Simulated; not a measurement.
# Monolayer CuS2: surface electronic structure, part 3 of 3

Wanted: the bands by layer, the work function or ionisation potential, and valence spectra of monolayer CuS2.

DFT, PBEsol, plane-wave PAW, default files, scalar-relativistic.

So far, work function, upper face (eV): step 3 (relaxation) 4.91.

## 4. Layer-resolved bands, DOS and potential (continued)

The intensity has structure finer than the step of the table below, so its rows give means over 1 eV, whole bins alone (the curve runs from -18.0 to 1.38 eV). Peaks (eV: height): S K-beta -4.6: 99.9; S K-beta, E along x -6.7: 84.7, -5.0: 91.1; S K-beta, E along y -6.8: 92.5, -4.9: 83.2; S K-beta, E along z -4.5: 138, -1.2: 130; S L2,3 -15.5: 78.0, -11.8: 99.3.

Shapes are the site's partial DOS without matrix elements, which overweights lines from ligand s bands. Table of intensity by emission energy less the core level's binding energy, zero at the Fermi level; means over each step; values in % of the unpolarised maximum:

```tsv
emission energy less the core level's binding energy (eV)	S K-beta	S K-beta, E along x	S K-beta, E along y	S K-beta, E along z	S L2,3	Cu L-alpha
-17	1.81	1.92	2.16	1.35	7.76	0.219
-16	5.51	5.94	6.78	3.82	51.4	0.416
-15	5.74	6.48	7.22	3.52	46.1	0.492
-14	2.52	2.93	3.14	1.48	7.45	0.377
-13	3.28	4.18	4.28	1.38	10.0	0.565
-12	8.48	11.4	11.7	2.40	72.1	1.27
-11	5.48	6.84	7.54	2.05	26.4	0.914
-10	3.58	4.22	4.46	2.03	3.14	0.777
-9	5.42	6.49	6.87	2.88	1.34	1.08
-8	16.0	20.4	22.3	5.40	1.05	2.06
-7	55.3	72.5	79.4	13.9	3.87	5.76
-6	60.0	75.6	72.5	31.8	4.96	10.2
-5	89.1	87.3	79.8	100	5.64	23.6
-4	85.4	70.8	69.3	116	4.58	48.2
-3	69.5	58.8	59.0	90.6	3.37	91.5
-2	55.0	34.3	34.0	96.5	4.44	38.0
-1	56.1	28.5	24.2	114	2.94	12.5
0	32.2	24.4	17.6	48.6	2.16	6.67
```

Shapes are the site's partial DOS without matrix elements, which overweights lines from ligand s bands. Emission peaks, by row:

```tsv
line	energy (eV)	height (%)
S K-beta	-15.45	7.517
S K-beta	-11.8	9.965
S K-beta	-6.75	64.61
S K-beta	-4.65	100
S K-beta	-1.2	61.48
S K-beta, E along x	-15.45	8.345
S K-beta, E along x	-11.8	13.35
S K-beta, E along x	-6.75	84.89
S K-beta, E along x	-5	91.21
S K-beta, E along x	-0.3	32.32
S K-beta, E along y	-15.45	9.419
S K-beta, E along y	-11.8	13.82
S K-beta, E along y	-6.8	92.56
S K-beta, E along y	-4.95	83.27
S K-beta, E along y	-0.35	23.54
S K-beta, E along z	-4.5	138.1
S K-beta, E along z	-2.7	91.07
S K-beta, E along z	-1.2	130.8
S L2,3	-15.5	77.99
S L2,3	-11.8	100
S L2,3	-6.7	5.182
S L2,3	-5.4	6.29
S L2,3	-1.85	6.024
Cu L-alpha	-3.05	100
```

Broadened DOS, unweighted empty DOS against E, zero at the Fermi level; read off at these points:

E (eV), broadened DOS, unweighted empty DOS (states/eV/cell) and a bar:
```
    -0.93       0.00 
    -0.62       0.01 
    -0.42       0.13 #
    -0.12       1.15 #######
    -0.03       1.65 ##########
     0.17       2.07 ############
     0.38       1.58 #########
     0.68       0.87 #####
     0.97       0.57 ###
     1.18       0.49 ###
     1.48       0.70 ####
     1.77       2.01 ############
     1.98       3.07 ##################
     2.17       3.38 ####################
     2.27       3.33 ###################
     2.58       2.95 #################
     2.77       2.36 ##############
     3.08       1.19 #######
     3.38       1.57 #########
     3.58       3.50 ####################
     3.88       5.15 ##############################
     4.17       3.87 #######################
     4.38       3.37 ####################
     4.67       3.62 #####################
```

The spectra weight each projected shell by its atomic cross section (Dirac–Hartree–Slater) and angular factor, for unpolarised light with the analyser at 60° from the beam. Broadening, on top of any smearing of the DOS itself: a Gaussian of 0.1 eV and a Lorentzian of 0.05 eV plus 0.03 times the binding energy (full widths), Fermi edge at 300 K. Each atom is damped by exp[−depth/(λ cos θ)], θ = 0° from the normal, λ from the universal curve. Curves are cut 10 eV under the photon energy, above any shell that the free atom's threshold puts out of reach, or at the lower edge of the window: 10.8 eV at 21.2 eV, 18.1 eV at 40.8 eV, 18.1 eV at 900 eV, 18.1 eV at 1486.7 eV and 18.1 eV at 8047.8 eV. A star in tables and legends marks shells that hold the states left over by the projection (1.1 % of the filled ones), a stand-in for orbitals that the files don't project on. Dipole terms alone, which is rough above 3 keV; no background, satellites or final-state effects.

How the area divides among the shells (%):

```tsv
shell	21.2 eV	40.8 eV	900 eV	1486.7 eV	8047.8 eV
S 3s	0.0	7.2	16.7	26.9	72.0
S 3p	57.4	10.4	15.6	16.4	9.1
Cu 4s	0.1	0.2	0.8	1.4	6.5
Cu 3d	42.5	82.2	66.8	55.2	12.3
```

Cross sections used, in Mb an electron:

```tsv
shell	21.2 eV	40.8 eV	900 eV	1486.7 eV	8047.8 eV
S 3s	-	0.21	0.0028	9.8e-4	1.5e-5
S 3p	1.1	0.14	0.0011	2.5e-4	8.4e-7
Cu 4s	0.027	0.035	7.1e-4	2.8e-4	7.6e-6
Cu 3d	0.80	1.00	0.0044	8.0e-4	1.0e-6
```

Regions along c: top from 9.0 to 12.5 Å, middle from 7.4 to 8.6 Å.

States with weight above 0.08 nearest the zero at X of the zone, within the window kept, -7.2 to 2.0 eV (levels that the program groups as degenerate share a row):

```tsv
E (eV)	weight, total	weight, top	weight, middle
-5.19	2.00	0.20	1.27
-4.65	2.00	0.17	1.35
-3.78	2.00	0.18	1.28
-3.40	2.00	0.08	1.67
-3.21	2.00	0.05	1.73
-2.73	2.00	0.12	1.46
-2.65	2.00	0.11	1.54
-1.25	2.00	0.28	1.16
0.22	2.00	0.17	1.37
1.90	2.00	0.28	1.03
```

States with weight above 0.08 nearest the zero at Γ of the zone, within the window kept, -7.2 to 2.0 eV (levels that the program groups as degenerate share a row):

```tsv
E (eV)	weight, total	weight, top	weight, middle
-3.36	1.00	0.18	0.42
-3.33	1.00	0.01	0.95
-3.09	1.00	0.02	0.87
-3.09	1.00	0.02	0.89
-2.78	1.00	0.05	0.79
-2.56	1.00	0.06	0.73
-1.96	1.00	0.08	0.74
-0.99	1.00	0.19	0.45
0.07	1.00	0.12	0.66
1.78	1.00	0.09	0.63
```

States with weight above 0.08 nearest the zero at Y of the zone, within the window kept, -7.2 to 2.0 eV (levels that the program groups as degenerate share a row):

```tsv
E (eV)	weight, total	weight, top	weight, middle
-4.99	2.00	0.09	1.58
-4.51	2.00	0.30	1.00
-4.10	2.00	0.13	1.42
-3.56	2.00	0.11	1.58
-3.04	2.00	0.04	1.76
-2.69	2.00	0.09	1.59
-2.59	2.00	0.13	1.46
-1.22	2.00	0.30	1.10
-0.07	2.00	0.17	1.36
1.89	2.00	0.29	1.00
```

States with weight above 0.08 nearest the zero at S of the zone, within the window kept, -7.2 to 2.0 eV (levels that the program groups as degenerate share a row):

```tsv
E (eV)	weight, total	weight, top	weight, middle
-6.44	2.00	0.12	1.41
-5.53	2.00	0.20	1.16
-4.74	2.00	0.26	1.13
-3.58	2.00	0.02	1.87
-3.07	2.00	0.04	1.75
-2.85	2.00	0.06	1.68
-2.70	2.00	0.19	1.17
-2.57	2.00	0.12	1.48
-1.35	2.00	0.39	0.88
-1.08	2.00	0.08	1.67
```

The largest force component on a free atom is 0.019 eV/Å, so the atoms are at rest for these settings too. At the Fermi level the DOS is 5.58 states/eV a cell, and on the broadened curves S 3p holds 69 % of the total there.

## 5. Outcome

```json
{"work function": "4.91 eV"}
```

**Reading.** The Fermi level of monolayer CuS2 lies 4.91 eV below the vacuum. At 21.2 eV the valence spectrum has its highest listed peaks within 10.4 eV at 1.1 eV (S 3p), 2.7 eV (Cu 3d), 3.2 eV (Cu 3d), 4.7 eV (S 3p) and 7.0 eV (S 3p). At 1486.7 eV the valence spectrum has its highest listed peaks within 13 eV at 2.7 eV (Cu 3d), 3.2 eV (Cu 3d), 4.7 eV (Cu 3d) and 11.8 eV (S 3s). The shell named is the one with most of the intensity, cross sections included, not always the one with most states there. In the main run, from 1486.7 eV towards hard X-rays the S 3s share grows by 45 points, as its cross section falls more slowly with photon energy than those of the shells it gains on. The run has no spin polarisation and ends without a clear gap; magnetic or distorted states weren't searched for. The structure comes from a computed Materials Project entry, not from a measurement. Small or evenly spaced maxima in the DOS and spectra can be ripples of the k-mesh.

Wall times in the study that this comes from, which may hold more runs than are used here (CuS2, cutoff 420 eV), all on 4 threads of Arm Neoverse V1, shared host:

| run | level | atoms | k-mesh | wall time |
| --- | --- | --- | --- | --- |
| SCF | PBEsol | 12 | 4×4×4 | 7.7 s |
| cell relaxation | PBEsol+D3(BJ) | 6 | 6×6×1 | 35 s |
| SCF, states at listed k-points, fields at the nuclei and DOS | PBEsol | 6 | 8×8×1 | 24 s |

[Logs are printed without paths, hosts, clocks, repeated set-up lines and the standing remarks that a program may print on its own settings, such as how far it seeks lower states.]

[Hosts, paths, dates, database ids (printed as entryN), source tags and the programs' standing remarks are cut or masked in the printed files.]

[Maps of the electrostatic potential energy from the program leave out the sawtooth potential of an applied field or a dipole correction, so their vacuum need not be flat; work functions include it.]
